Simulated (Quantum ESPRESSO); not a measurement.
# Tuning a hybrid functional on GaAs

Aim: the gap of GaAs for a series of mixing parameters, and the slope.

Method: DFT PBE, scalar-relativistic, plane waves, PseudoDojo norm-conserving pseudopotentials, table sr-pbe-0.4.1-standard, in the first sound run; inputs show where later runs differ, in Quantum ESPRESSO 7.5.

Most raw output is cut from this account.

**1. Set-up**

Symmetry: F-43m, No. 216, cubic system. Conventional cell: a = 5.654 Å, b = 5.654 Å, c = 5.654 Å, α = 90.00°, β = 90.00°, γ = 90.00°. Nearest to Ga lie 4 As at 2.45 Å. Nearest to As lie 4 Ga at 2.45 Å. Farther neighbours are not listed.

**2. Ground state**

The semilocal ground state, on a finer mesh, as the point of departure.

scf.in reads:

```
&control
   calculation = 'scf'
   prefix = 'x'
   outdir = './tmp'
   pseudo_dir = './pseudo'
   tprnfor = .true.
   tstress = .true.
/
&system
   ibrav = 0
   nat = 2
   ntyp = 2
   ecutwfc = 84.0
   occupations = 'fixed'
   nbnd = 16
/
&electrons
   conv_thr = 1.0d-12
   mixing_beta = 0.7
   electron_maxstep = 100
/
ATOMIC_SPECIES
 Ga     69.7230  Ga.upf
 As     74.9216  As.upf
CELL_PARAMETERS angstrom
     0.000000000    2.826850000    2.826850000
     2.826850000    0.000000000    2.826850000
     2.826850000    2.826850000    0.000000000
ATOMIC_POSITIONS crystal
 Ga     0.000000000   0.000000000   0.000000000
 As     0.750000000   0.750000000   0.750000000
K_POINTS automatic
 12 12 12 0 0 0
```

Started as:

```console
$ OMP_NUM_THREADS=1 mpirun -n 4 pw.x -nk 4 -in scf.in > scf.out
```

Elapsed: 21 s, on 4 MPI ranks of Arm Neoverse V2, shared host; peak memory 0.09 GiB; 83 s of CPU time.

Numbers from this step:

```yaml
free_energy: -4967.8374 eV
energy_per_atom: -2483.9187 eV
volume_per_atom: 22.59 Å³
pressure: 3.401 GPa
gap_on_the_ground_state_mesh: 0.5165 eV
```

At this level the gap is 0.52 eV on the k-mesh of the self-consistent run, which can miss the band edges.

**3. Hybrid run, α = 0.01**

A share α of the semilocal exchange (in the screened form, of its short-range part) is replaced by exact exchange; cell, mesh and files are the same in all hybrid runs, which are listed by α.

This step: DFT HSE-type hybrid, scalar-relativistic, plane waves, PseudoDojo norm-conserving pseudopotentials, table sr-pbe-0.4.1-standard (Quantum ESPRESSO 7.5).

scf.in: that of step 2 with these lines changed.

```diff
@@ -5,4 +5,4 @@
    pseudo_dir = './pseudo'
-   tprnfor = .true.
-   tstress = .true.
+   tprnfor = .false.
+   tstress = .false.
 /
@@ -13,7 +13,13 @@
    ecutwfc = 84.0
+   input_dft = 'hse'
    occupations = 'fixed'
    nbnd = 16
+   nqx1 = 4
+   nqx2 = 4
+   nqx3 = 4
+   ecutfock = 126
+   exx_fraction = 0.01
 /
 &electrons
-   conv_thr = 1.0d-12
+   conv_thr = 1.0d-08
    mixing_beta = 0.7
@@ -32,2 +38,2 @@
 K_POINTS automatic
- 12 12 12 0 0 0
+ 8 8 8 0 0 0
```

Elapsed: 4.2 min, on 4 MPI ranks; peak memory 2.5 GiB.

This step gave:

```
free energy                 : -4960.7310 eV
energy per atom             : -2480.3655 eV
gap on the mesh of this run : 0.5423 eV
```

At α = 0.01 the gap is 0.542 eV.

**4. Hybrid run, α = 0.05**

Against step 3, at the same geometry, the exact exchange changes.

scf.in: that of step 3 with these lines changed.

```diff
@@ -20,3 +20,3 @@
    ecutfock = 126
-   exx_fraction = 0.01
+   exx_fraction = 0.05
 /
```

Elapsed: 3.7 min, on 4 MPI ranks; peak memory 2.5 GiB.

At α = 0.05 the gap is 0.651 eV, +108 meV from α = 0.01.

**5. Hybrid run, α = 0.1**

Against step 4, at the same geometry, the exact exchange changes.

scf.in: that of step 4 with these lines changed.

```diff
@@ -20,3 +20,3 @@
    ecutfock = 126
-   exx_fraction = 0.05
+   exx_fraction = 0.1
 /
```

Wall time 5.6 min (4 MPI ranks); peak memory 2.5 GiB.

At α = 0.1 the gap is 0.792 eV, +141 meV from α = 0.05.

**6. Hybrid run, α = 0.15**

Against step 5, at the same geometry, the exact exchange changes.

scf.in: that of step 5 with these lines changed.

```diff
@@ -20,3 +20,3 @@
    ecutfock = 126
-   exx_fraction = 0.1
+   exx_fraction = 0.15
 /
```

Elapsed: 5.6 min, on 4 MPI ranks; peak memory 2.5 GiB.

At α = 0.15 the gap is 0.938 eV, +146 meV from α = 0.1.

**7. Hybrid run, α = 0.2**

Against step 6, at the same geometry, the exact exchange changes.

scf.in: that of step 6 with these lines changed.

```diff
@@ -20,3 +20,3 @@
    ecutfock = 126
-   exx_fraction = 0.15
+   exx_fraction = 0.2
 /
```

The job ended after 7.1 min (4 MPI ranks; peak memory 2.5 GiB; 28 min of CPU time).

At α = 0.2 the gap is 1.091 eV, +153 meV from α = 0.15.

**8. Hybrid run, α = 0.25**

Against step 7, at the same geometry, the exact exchange changes.

scf.in: that of step 7 with these lines changed.

```diff
@@ -20,3 +20,3 @@
    ecutfock = 126
-   exx_fraction = 0.2
+   exx_fraction = 0.25
 /
```

It took 6.1 min on 4 MPI ranks; peak memory 2.5 GiB.

At α = 0.25 the gap is 1.249 eV, +158 meV from α = 0.2.

**9. Hybrid run, α = 0.3**

Against step 8, at the same geometry, the exact exchange changes.

scf.in: that of step 8 with these lines changed.

```diff
@@ -20,3 +20,3 @@
    ecutfock = 126
-   exx_fraction = 0.25
+   exx_fraction = 0.3
 /
```

It took 9.7 min on 4 MPI ranks; peak memory 2.5 GiB; 39 min of CPU time.

At α = 0.3 the gap is 1.412 eV, +164 meV from α = 0.25.

**10. Hybrid run, α = 0.35**

Against step 9, at the same geometry, the exact exchange changes.

scf.in: that of step 9 with these lines changed.

```diff
@@ -20,3 +20,3 @@
    ecutfock = 126
-   exx_fraction = 0.3
+   exx_fraction = 0.35
 /
```

The job ended after 11 min (4 MPI ranks; peak memory 2.5 GiB).

At α = 0.35 the gap is 1.581 eV, +169 meV from α = 0.3.

**11. Hybrid run, α = 0.4**

The geometry of step 10 again, with the exact exchange changed.

scf.in: that of step 10 with these lines changed.

```diff
@@ -20,3 +20,3 @@
    ecutfock = 126
-   exx_fraction = 0.35
+   exx_fraction = 0.4
 /
```

It took 8.4 min on 4 MPI ranks; peak memory 2.5 GiB; 34 min of CPU time.

At α = 0.4 the gap is 1.754 eV, +173 meV from α = 0.35.

**12. Hybrid run, α = 0.45**

The geometry of step 11 again, with the exact exchange changed.

scf.in: that of step 11 with these lines changed.

```diff
@@ -20,3 +20,3 @@
    ecutfock = 126
-   exx_fraction = 0.4
+   exx_fraction = 0.45
 /
```

Wall time 12 min (4 MPI ranks); peak memory 2.5 GiB.

At α = 0.45 the gap is 1.933 eV, +179 meV from α = 0.4.

**13. Results**

| Property | Result |
| --- | --- |
| α = 0.01 | gap 0.542 eV |
| α = 0.05 | gap 0.651 eV |
| α = 0.1 | gap 0.792 eV |
| α = 0.15 | gap 0.938 eV |
| α = 0.2 | gap 1.091 eV |
| α = 0.25 | gap 1.249 eV |
| α = 0.3 | gap 1.412 eV |
| α = 0.35 | gap 1.581 eV |
| α = 0.4 | gap 1.754 eV |
| α = 0.45 | gap 1.933 eV |

In words: The gap grows almost linearly with the share α of exact exchange: E_g = 0.48 eV + 3.16 eV · α, with a largest miss of 31 meV. A measured value of 1.42 eV (direct gap E0 at Gamma from PR; arxiv:0805.2212) is met at α ≈ 0.30. That share also absorbs what the calculation lacks: zero-point and thermal shifts, excitons and spin–orbit coupling. The exchange is screened beyond 1/ω with ω = 0.106 per bohr, so only its short-range part is mixed in. The gap is read on the 8×8×8 mesh, with exchange summed on 4×4×4 points; an extremum off the mesh would lower it, and a coarse exchange sum shifts gap and slope. Total energies of these runs are not comparable with the semilocal one. The pseudopotentials and their core corrections were made with PBE. Spin–orbit coupling is left out.

[Launcher and loader lines and one remark on files are left out of these logs.]

[Logs are printed without paths, hosts, clocks, repeated set-up lines and the standing remarks that a program may print on its own settings, such as how far it seeks lower states.]

[Hosts, paths, dates, database ids (printed as entryN), source tags and the programs' standing remarks are cut or masked in the printed files.]
